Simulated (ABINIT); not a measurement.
Planning a run of ABINIT 10.8.3 on CsSnBr3 (Pm-3m). The input:

```
acell 3*1.0 Angstrom
rprim 
  5.784800000000 0.000000000000 0.000000000000
  0.000000000000 5.784800000000 0.000000000000
  0.000000000000 0.000000000000 5.784800000000
ntypat 3
znucl 55 50 35
natom 5
typat 1 2 3 3 3
xred 
  0.000000000000 0.000000000000 0.000000000000
  0.500000000000 0.500000000000 0.500000000000
  0.500000000000 0.000000000000 0.500000000000
  0.500000000000 0.500000000000 0.000000000000
  0.000000000000 0.500000000000 0.500000000000
pp_dirpath "pseudos"
pseudos "Cs.upf, Sn.upf, Br.upf"
ecut 32
ngkpt 2 2 2
nshiftk 1
shiftk 0 0 0
kptopt 1
chksymbreak 0
istwfk *1
occopt 1
irdwfk 1
optdriver 3
nband 168
ecuteps 4
inclvkb 2
awtr 1
symchi 1
gwcalctyp 28
mbpt_sciss 0.658 eV
nqptdm 1
qptdm 
  0 0 0
indata_prefix "in"
outdata_prefix "out"
tmpdata_prefix "tmp"
```

```sh
OMP_NUM_THREADS=1 mpirun -n 8 abinit run.abi > log
```

Question: Estimate wall time and host memory on 8 MPI ranks of Arm Neoverse V1, shared host.

It took 22 s; on shared hardware allow 11 s to 44 s. Peak host memory was 3.1 GiB.

[Paths, hosts, dates, memory and timing lines, banners, echoed tables and standing remarks are left out of the program output.]

[Logs are printed without paths, hosts, clocks, repeated set-up lines and the standing remarks that a program may print on its own settings, such as how far it seeks lower states.]

[Runs of the session that timed out or met a known fault of the program may be left out.]

[Hosts, paths, dates, database ids (printed as entryN), source tags and the programs' standing remarks are cut or masked in the printed files.]

[G0W0 gaps are taken among the corrected bands and points alone; a level outside them can change the order at an edge.]

[Where the unnamed code stands beside ABINIT at settings called matched, ABINIT's density can come from a denser mesh and the files from another edition; pairs whose starting gaps differed by over 0.03 eV were left out, so agreement reads better than it is.]
